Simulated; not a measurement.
# Lattice dynamics of GaAs (F-43m), part 2 of 2

Task: relax GaAs (F-43m), then find its harmonic phonons.

DFT PBE, scalar-relativistic, plane waves, PAW.

So far. Step 3 (Relaxing to small forces for the phonons): The forces vanish by symmetry and the pressure is 0.002 GPa, within the tolerances set. The cell now holds 23.71 Å³/atom. Step 4 (Modes at Γ): Before it was imposed, the acoustic sum rule was missed by 1.1e-5 eV/Å². Small misses are needed for a sound result but don't prove that mesh and cutoff are converged. The lowest optical mode is real, 252 cm⁻¹. The relaxed cell has a = 5.745 Å (conventional setting).

### 5. The dispersion

Stability and thermal properties need the whole zone. Linear response on a 4×4×4 q mesh gives force constants as far as a supercell of that size would.

The input, input.yaml:

```yaml
crystal:
  lattice:
    - [0.0, 2.8726941125, 2.8726941125]
    - [2.8726941125, 0.0, 2.8726941125]
    - [2.8726941125, 2.8726941125, 0.0]
  atoms:
    - { symbol: Ga, position: [0.0, 0.0, 0.0] }
    - { symbol: As, position: [0.25, 0.25, 0.25] }
kpoints:
  mp_grid: { grid: [12, 12, 12] }
hamiltonian:
  xc: pbe
scf:
  occupations: { method: gaussian, width: 0.02 }
output:
  eigenvalues: true
phonons:
  method: dfpt
  qmesh: [4, 4, 4]
  temperatures: { t_max: 1000, t_step: 50 }
  qpath:
    path:
      - [[0.0, 0.0, 0.0], [-0.5, -0.5, 0.0], [-0.375, -0.375, 0.25]]
      - [[-0.375, 0.0, 0.375], [0.0, 0.0, 0.0], [0.0, 0.0, 0.5], [-0.5, -0.25, 0.25], [-0.5, -0.5, 0.0]]
    npoints: 10
```

On the command line:

```sh
$ dft run input.yaml --threads 4 --pin off --max-ram 7168MiB --backend cpu --events-out ev --progress --plain --runs-dir out
```

Numbers of over 12 decimals in the logs are rounded to 6 here.

The program printed:

```text
Warning: phonons: the dynamical matrix that this run interpolates holds no multipole term above the dipole-dipole one, and a site of this crystal is no centre of inversion, so its interpolated transverse optical and acoustic branches and sound speeds can stay off near Gamma, and the density of states and the thermodynamics with them. What a run solves at a wave vector of phonons.qpoints, Gamma apart, where the deck admits one, is free of this, and under fd what a larger phonons.supercell samples
[...]
Crystal: 2 atoms, lattice volume = 47.413 Å³
Basis set: ecut = 420 eV, 941 PW (Γ), exchange–correlation on 60×60×60 points (8 copies of the dense FFT grid, shifted against one another)
Bands: 18, of which v1, the nominal top of the filled ones, is band 14 counted from 1 (13 counted from 0)
Symmetry: 24 space group operations
k-points: 72 of 1728 (time reversal used)
[...]
SCF iter   1: F=—  HF=-8639.861626 eV  |F-HF|=—  |Δ(HF+E_count)|=         —  Δρ=1.94e-3  dr2=3.12e-3  ethr=1.77e-3  ⟨swp⟩=6.0  Hψ=6006  notcnv=0
[...]
SCF iter   8: F=-8639.860638 eV  HF=-8639.860638 eV  |F-HF|=0.00e0  |Δ(HF+E_count)|=  8.00e-10  Δρ=7.89e-8  dr2=1.63e-12  ethr=1.00e-12  ⟨swp⟩=4.0  Hψ=6147  notcnv=0
SCF 1 converged in 8 iterations: F = -8639.860638 eV  dr2 = 1.63e-12
[...]
SCF iter   5: F=-8639.860638 eV  HF=-8639.860638 eV  |F-HF|=1.82e-12  |Δ(HF+E_count)|=  1.09e-11  Δρ=1.12e-7  dr2=2.82e-12  ethr=1.00e-12  ⟨swp⟩=3.0  Hψ=3210  notcnv=0
SCF 2 converged in 5 iterations: F = -8639.860638 eV  dr2 = 2.82e-12
k-points: 280 of 1728 (irreducible under 4 space group operations, time reversal used)
[...]
SCF iter   3: F=-8639.860638 eV  HF=-8639.860638 eV  |F-HF|=5.64e-11  |Δ(HF+E_count)|=  1.11e-10  Δρ=4.21e-7  dr2=4.07e-11  ethr=1.00e-12  ⟨swp⟩=3.4  Hψ=18713  notcnv=0
SCF 3 converged in 3 iterations: F = -8639.860638 eV  dr2 = 4.07e-11
NSCF: frozen V_eff on 13 k-points
[...]
── the response to a field inside a basis, on 14×14×14 k-points: an SCF that follows is theirs, and a resumed run solves both again ──
Bands: 15, of which v1, the nominal top of the filled ones, is band 14 counted from 1 (13 counted from 0)
k-points: 280
[...]
Eigensolver: Dense (280 Hₖ)
SCF iter   1: F=—  HF=-8639.859175 eV  |F-HF|=—  |Δ(HF+E_count)|=         —  Δρ=1.67e-4  dr2=6.29e-6  ethr=1.00e-1
[...]
SCF iter   4: F=-8639.859174 eV  HF=-8639.859174 eV  |F-HF|=2.17e-8  |Δ(HF+E_count)|=   3.48e-7  Δρ=7.20e-6  dr2=2.06e-8  ethr=6.33e-10
SCF 1 converged in 4 iterations: F = -8639.859174 eV  dr2 = 2.06e-8
[...]
DFPT response loops at q = (0, 0, 0.25) (fractional): preconditioner auto → Resta (q_TF=auto, 2.499 Å⁻¹)  ε∞=19.3 (no band partly filled); β = 1.00, the filter's whole step (`scf.mixing.beta` (0.50) is not read by the response loops at its default; to damp them type it under 1.00, their step now; it binds the ground state too); Broyden in place of MSR1
[...]
SCF converged after 8 iterations
Free energy (F): -8639.860638 eV
[...]
Internal energy: -8639.860638 eV  (E = F + TS)
E sigma→0 (E₀):  -8639.860638 eV
Fermi energy:    7.623297 eV
[...]
--- Band table (eV; the first three rows and the last of 72) ---
  k-point 0: bands = [... 10 lower, -4.8500, 7.5416, 7.5416, 7.5416, 7.7023, 11.2676, 11.2676, 11.2676]
  k-point 1: bands = [... 10 lower, -4.7739, 6.2606, 7.4371, 7.4371, 8.6518, 11.3930, 11.4255, 11.4255]
  k-point 2: bands = [... 10 lower, -4.5521, 4.8413, 7.1891, 7.1891, 8.9801, 11.7833, 11.7833, 12.0815]
  k-point 71: bands = [... 10 lower, -2.5099, 1.1182, 4.2328, 4.4243, 11.9388, 12.2398, 12.8030, 13.5694]
--- Phonons (Γ-DFPT): 2 representative perturbations + reference (Σ response iterations 6) ---
  ASR residual: 6.810e-6 → 0.000e0 eV/Å²; symmetrization residual: 1.317e-5 eV/Å²
  ASR residual per site (eV/Å²): 6.13e-6 6.81e-6
  Γ frequencies (cm⁻¹): 0.00 0.00 0.00 251.86 251.86 251.86
  Unit cell's response to a homogeneous field: 3 representative field directions (Σ response iterations 15)
  ε∞ (high-frequency dielectric tensor):
       15.878950    -0.000000    -0.000000
       -0.000000    15.878950     0.000000
       -0.000000     0.000000    15.878950
  ε⁰ (static dielectric tensor): not given — the deck does not say what the cell's rigid motions are, and on a molecule in a box or a wire the rigid rotations would enter the sum over the modes at Γ. For a crystal or a slab, whose only rigid motions are the translations, set phonons.rigid_motions: translations.
  Born effective charges Z* (e; rows j = field, columns β = displacement):
    site 0:
         2.21398   -0.00000   -0.00000
         0.00000    2.21398   -0.00000
         0.00000   -0.00000    2.21398
    site 1:
        -2.21398    0.00000    0.00000
        -0.00000   -2.21398    0.00000
        -0.00000    0.00000   -2.21398
  Z* charge neutrality: 3.986e-4 e pre-enforcement
  solved inside a basis spanned on the 12×12×12 k-mesh, on 14×14×14 k-points transformed towards the longest dipole: ε∞ is read to err by 4.5e-2, Z* by 1.6e-2 e; Z* is corrected for what the basis lacks
  optical modes at Γ without the LO–TO term, one row a degenerate level:
      ω (cm⁻¹)  modes    IR ((D/Å)²/amu)
        251.86      3             9.3940
  optical modes at Γ + LO–TO along q̂ = [1.0000, 0.0000, 0.0000]:
      ω (cm⁻¹)  modes    IR ((D/Å)²/amu)
        251.86      2             6.2626
        268.90      1             3.1313
  optical modes at Γ + LO–TO along q̂ = [0.0000, 1.0000, 0.0000]:
      ω (cm⁻¹)  modes    IR ((D/Å)²/amu)
        251.86      2             6.2626
        268.90      1             3.1313
  optical modes at Γ + LO–TO along q̂ = [0.0000, 0.0000, 1.0000]:
      ω (cm⁻¹)  modes    IR ((D/Å)²/amu)
        251.86      2             6.2626
        268.90      1             3.1313
--- Phonons (arbitrary-q DFPT): 8 irreducible q on the 4×4×4 mesh ---
  q = [0.0000, 0.0000, 0.0000] (star 1, of the zone-centre solve; hermiticity 3.13e-6, symmetrization 3.02e-12): -0.00 0.00 0.00 251.86 251.86 251.86
  q = [0.0000, 0.0000, 0.2500] (star 8, 2 solved perturbations on 936 of 1728 k-point pairs; hermiticity 1.71e-6, symmetrization 5.75e-13): 49.47 49.47 121.27 245.17 245.17 256.99
[...]
q = [0.0000, 0.2500, 0.2500] (star 6, 4 solved perturbations in 1608 linear systems a pass and spin channel, the states on 510 of 1728 k-point pairs; hermiticity 3.25e-6, symmetrization 3.25e-13): 66.02 66.02 123.39 237.60 237.60 261.12
[...]
sum rule: each row above includes the acoustic sum rule's correction from the zone centre's row sums; it moved no ω² by more than (0.16 cm⁻¹)²
  mesh force constants: q→R imaginary residual 1.79e-18; ASR residual 6.810e-6 → 0.000e0 eV/Å²; symmetrization residual 7.105e-15 eV/Å²
  interpolated dispersion: 63 rows × 6 modes
  density of states and harmonic sums: on the 20×20×20 q-mesh, interpolated from the force constants of a 4×4×4 supercell (with the dipole–dipole term)
  largest difference from the sums on the solved wave vectors: F 1.15e-2 eV, S 1.55e-5 and C_V 4.01e-6 eV/K
  zero-point energy: 0.063342 eV/cell   skipped modes (ω ≤ 0): 3   left out of the sums: 6.25e-5 of the cell's modes: C_V's classical limit lies that fraction below 3 k_B per atom; for a crystal, a wire or a layer, F and S can be off by more, and a phonons.interpolated_qmesh denser along its periods is the remedy for the sampling
```

Elapsed: 2.3 min, on 4 threads of AMD EPYC 9R45, shared host; peak memory 3.5 GiB.

This step gave:

```
sum-rule residual before enforcement                    : 6.81e-6 eV/Å²
lowest frequency on the path                            : 0 cm⁻¹
highest frequency on the path or at a solved wavevector : 268.9 cm⁻¹
mean frequency                                          : 170.3 cm⁻¹
Debye temperature (second moment)                       : 345 K
logarithmic mean frequency                              : 149.9 cm⁻¹
lowest mode on the q mesh (acoustic modes at Γ apart)   : 49.47 cm⁻¹
zero-point energy per atom                              : 31.67 meV
heat capacity at 300 K                                  : 23.38 J/(mol atoms K)
vibrational entropy at 300 K                            : 33.97 J/(mol atoms K)
```

Frequencies (cm⁻¹) solved at each irreducible wavevector; negative means imaginary. Frequencies by wavevector, by row:

| q in reciprocal lattice units | star | mode 1 | mode 2 | mode 3 | mode 4 | mode 5 | mode 6 |
| --- | --- | --- | --- | --- | --- | --- | --- |
| 0 0 0 | 1 | 0 | 0 | 0 | 251.9 | 251.9 | 251.9 |
| 0 0 0.25 | 8 | 49.5 | 49.5 | 121.3 | 245.2 | 245.2 | 257 |
| 0 0 -0.5 | 4 | 59.7 | 59.7 | 197.3 | 219.6 | 243.2 | 243.2 |
| 0 0.25 0.25 | 6 | 66 | 66 | 123.4 | 237.6 | 237.6 | 261.1 |
| 0 0.25 -0.5 | 24 | 73.1 | 96.5 | 168 | 218.5 | 235.9 | 247.6 |
| 0 0.25 -0.25 | 12 | 70 | 96 | 150.2 | 219.6 | 238.1 | 252.5 |
| 0 -0.5 -0.5 | 3 | 74.7 | 74.7 | 207.3 | 223.6 | 234.2 | 234.2 |
| 0.25 -0.5 -0.25 | 6 | 91.8 | 104.1 | 184.3 | 191.8 | 234.8 | 246.7 |

Interpolated from a 4×4×4 q mesh, with the LO-TO term (at Γ the limit along the path; where Γ stands inside the path, tables give the limit on arrival). The phonon branches at the labelled points (cm⁻¹):

| point | branch 1 | branch 2 | branch 3 | branch 4 | branch 5 | branch 6 |
| --- | --- | --- | --- | --- | --- | --- |
| Γ | 0 | 0 | 0 | 252 | 252 | 269 |
| halfway | 66 | 66 | 123 | 238 | 238 | 261 |
| X | 75 | 75 | 207 | 224 | 234 | 234 |
| halfway | 77 | 84 | 200 | 215 | 234 | 240 |
| U | 79 | 96 | 188 | 202 | 234 | 248 |
| jump to K | 79 | 96 | 188 | 202 | 234 | 248 |
| halfway | 57 | 84 | 125 | 239 | 242 | 253 |
| Γ | 0 | 0 | 0 | 252 | 252 | 269 |
| halfway | 50 | 50 | 121 | 245 | 245 | 257 |
| L | 60 | 60 | 197 | 220 | 243 | 243 |
| halfway | 76 | 92 | 176 | 208 | 238 | 248 |
| W | 92 | 104 | 184 | 192 | 235 | 247 |
| halfway | 83 | 88 | 195 | 208 | 235 | 242 |
| X | 75 | 75 | 207 | 224 | 234 | 234 |

The phonon branches as a text plot (rows in cm⁻¹):

```
    263 |*******                  **********
    252 |***    **        ********************      *******
    241 |   ****  **  ****  ******          *************  *****
    230 |       ************   *               **        ***** **
    218 |            ***     **                  ****         ***
    207 |            ** *** *                        ***     * **
    196 |           *  **  *                     ***    *******
    185 |         **     **                     *   **   ****
    174 |                  *                   *      ***
    162 |        *          *                 *
    151 |                    **
    140 |       *              *             *
    129 |      *                *
    118 |                                   *
    106 |    **                  *                       ***
     95 |                *******           *          ********
     84 |              *****    * **                 * **   ***
     73 |   *   *********   ***  *        *        ****        **
     62 |    ***               **   *         *******
     50 |  **                    ***     *  **
     39 |                         ***      *
     28 | **                        **  ***
     17 | *                          *  *
      6 |*                            **
         Γ           X  U|K            Γ         L        W     X
```

Tetrahedra on a 20×20×20 mesh, mean over bins of 5 cm-1. Interpolated from a 4×4×4 q mesh. The phonon density of states by wavenumber; read off at these points:

| wavenumber (cm⁻¹) | phonon density of states (1/cm⁻¹/cell) |
| --- | --- |
| 2 | 1.0e-5 |
| 18 | 6.3e-4 |
| 28 | 0.00178 |
| 42 | 0.0052 |
| 52 | 0.0107 |
| 68 | 0.0376 |
| 78 | 0.0658 |
| 92 | 0.0364 |
| 102 | 0.0087 |
| 118 | 0.00338 |
| 128 | 0.00456 |
| 142 | 0.00707 |
| 152 | 0.00974 |
| 168 | 0.0178 |
| 172 | 0.0280 |
| 178 | 0.0251 |
| 192 | 0.00652 |
| 202 | 0.0188 |
| 218 | 0.0233 |
| 228 | 0.0196 |
| 238 | 0.127 |
| 242 | 0.0902 |
| 248 | 0.132 |
| 252 | 0.0422 |
| 268 | 0.00513 |

The partial phonon density of states has structure finer than the step of the table below, so its rows give means over 10 cm⁻¹, whole bins alone (the curve runs from -10 to 287 cm⁻¹). Peaks (cm⁻¹: height): As 75.9: 0.0257, 174.8: 0.0183, 236.4: 0.0645, 247.6: 0.0703; Ga 77.7: 0.0335, 174.8: 0.0135, 217.7: 0.0156, 236.4: 0.0547, 247.6: 0.0523.

Phonopy on the run's constants, 17x17x17 mesh, Gaussian sigma 2.1 cm-1. Interpolated from a 4×4×4 q mesh. Table of partial phonon density of states by wavenumber; means over each step; values in 1/cm⁻¹/cell:

| wavenumber (cm⁻¹) | As | Ga |
| --- | --- | --- |
| 0 | 3.1e-5 | 2.9e-5 |
| 10 | 1.2e-4 | 1.1e-4 |
| 20 | 3.7e-4 | 3.5e-4 |
| 30 | 0.00130 | 0.00124 |
| 40 | 0.00230 | 0.00228 |
| 50 | 0.00454 | 0.00467 |
| 60 | 0.0126 | 0.0137 |
| 70 | 0.0198 | 0.0236 |
| 80 | 0.0234 | 0.0309 |
| 90 | 0.0163 | 0.0229 |
| 100 | 0.0107 | 0.0153 |
| 110 | 0.00170 | 0.00162 |
| 120 | 0.00198 | 0.00180 |
| 130 | 0.00252 | 0.00229 |
| 140 | 0.00349 | 0.00315 |
| 150 | 0.00481 | 0.00429 |
| 160 | 0.00684 | 0.00591 |
| 170 | 0.0123 | 0.00960 |
| 180 | 0.0127 | 0.00776 |
| 190 | 0.00623 | 0.00310 |
| 200 | 0.00594 | 0.00857 |
| 210 | 0.00866 | 0.0126 |
| 220 | 0.00941 | 0.0124 |
| 230 | 0.0215 | 0.0197 |
| 240 | 0.0566 | 0.0486 |
| 250 | 0.0469 | 0.0360 |
| 260 | 0.00570 | 0.00596 |
| 270 | 0.00139 | 0.00152 |
| 280 | 9.0e-7 | 9.0e-7 |

Second derivatives of the energy by pair, one row for each kind of neighbour of each atom listed. Each entry sums the pair over the periodic images of the supercell that the q mesh stands for, and in a polar crystal it holds the long-range dipole part too. Force constants by pair, by row:

| atom | neighbour | distance (Å) | third of the trace (eV/Å²) | along the pair's line (eV/Å²) |
| --- | --- | --- | --- | --- |
| Ga1 | itself | 0 | 8.412 | – |
| Ga1 | As | 2.488 | -2.151 | -5.178 |
| Ga1 | Ga | 4.063 | 0.046 | -0.4171 |
| Ga1 | As | 4.764 | 0.0045 | 0.0596 |
| Ga1 | Ga | 5.745 | -0.0189 | -0.0406 |
| Ga1 | As | 6.261 | -0.0171 | 0.1137 |
| Ga1 | Ga | 7.037 | -0.0231 | -0.0615 |
| Ga1 | As | 7.463 | 0.0092 | 0.0178 |
| Ga1 | As | 7.463 | 0.0111 | 0.018 |
| As2 | itself | 0 | 9.963 | – |
| As2 | Ga | 2.488 | -2.151 | -5.178 |
| As2 | As | 4.063 | -0.0958 | -0.4392 |
| As2 | Ga | 4.764 | 0.0045 | 0.0596 |
| As2 | As | 5.745 | -0.0057 | -0.0131 |
| As2 | Ga | 6.261 | -0.0171 | 0.1137 |
| As2 | As | 7.037 | -0.0061 | -0.0224 |
| As2 | Ga | 7.463 | 0.0092 | 0.0178 |
| As2 | Ga | 7.463 | 0.0111 | 0.018 |

Harmonic thermodynamic functions per atom, from the density of states. Interpolated from a 4×4×4 q mesh. Thermodynamic functions, by row:

| T (K) | F_vib (meV/atom) | S (J/mol-atom/K) | C_V (J/mol-atom/K) |
| --- | --- | --- | --- |
| 0 | 31.67 | 0 | 0 |
| 50 | 31.04 | 3.95 | 7.292 |
| 100 | 27 | 11.7 | 15.38 |
| 200 | 7.68 | 24.8 | 21.67 |
| 300 | -23.04 | 33.97 | 23.38 |
| 400 | -61.94 | 40.8 | 24.04 |
| 500 | -107.1 | 46.2 | 24.36 |
| 600 | -157.4 | 50.66 | 24.54 |
| 700 | -211.9 | 54.45 | 24.64 |
| 800 | -270.1 | 57.75 | 24.71 |
| 900 | -331.5 | 60.66 | 24.76 |
| 1000 | -395.7 | 63.27 | 24.79 |

Harmonic mean-square displacement, third of the trace. Interpolated from a 4×4×4 q mesh. Mean square displacements, by row:

| T (K) | Ga1 U_eq (Å²) | As2 U_eq (Å²) |
| --- | --- | --- |
| 0 | 0.00197 | 0.0017 |
| 100 | 0.00368 | 0.00312 |
| 300 | 0.00965 | 0.00809 |
| 600 | 0.01901 | 0.01592 |

Symmetry leaves 8 wavevectors to solve. The lowest mode among them, the acoustic zeros apart, lies at q = (0, 0, 0.25) and is real, 49.5 cm⁻¹.

### 6. What came out

| Property | Result |
| --- | --- |
| space group after relaxation (within 0.01 Å) | F-43m |
| volume per atom | 23.7 Å³ |
| gap on the k-mesh | 0.161 eV |
| highest optical mode at the zone centre (no LO-TO term) | 252 cm⁻¹ |
| lowest optical zone-centre mode | 252 cm⁻¹ |
| lowest mode on the q mesh (acoustic modes at Γ apart) | 49.5 cm⁻¹ |
| highest frequency on the path or at a solved wavevector | 269 cm⁻¹ |
| zero-point energy per atom | 31.7 meV |
| heat capacity at 300 K | 23.4 J/(mol atoms K) |
| vibrational entropy at 300 K | 34.0 J/(mol atoms K) |
| Debye temperature (second moment) | 345 K |
| imaginary modes on the 4×4×4 q mesh | none |

In words: The structure is a minimum as far as tested: no mode is imaginary at the 8 irreducible wavevectors of the 4×4×4 mesh, and the softest away from the acoustic zeros lies at 49 cm⁻¹. Without the field, the optical modes at Γ form one degenerate level at 252 cm⁻¹. The program warns that the interpolation holds no quadrupole term, so branches close to Γ can be off in this crystal. These are harmonic frequencies at zero temperature: anharmonic shifts, linewidths and thermal expansion are left out.

Comparison with the measured values:

| quantity | measured | PBE, PAW |
| --- | --- | --- |
| lattice constant a (Å) | 5.653 | 5.745 (+1.6 %) |
| band gap (direct gap) (eV) | 1.418 | 0.16 (-1.26 eV) |

Measured values from pmc:9457441 (2022) and arxiv:0805.2212 (2008).

Verdict: The lattice constant a is off by +1.6 %: a clear miss. The band gap is off by -1.26 eV: a clear miss. Local and semilocal functionals usually give gaps below the measured ones. An optical gap can lie under the band gap by the exciton's binding. Zero-point and thermal motion shift the measured gap. The grades are ours: good and fair within 0.7 and 1.5 % for the lattice constant a. For lattice constants the calculation has a static lattice, without zero-point motion or thermal expansion. As a rule both would widen the computed cell, so the excess over experiment is if anything larger than shown.

[Logs are printed without paths, hosts, clocks, repeated set-up lines and the standing remarks that a program may print on its own settings, such as how far it seeks lower states.]

[Hosts, paths, dates, database ids (printed as entryN), source tags and the programs' standing remarks are cut or masked in the printed files.]
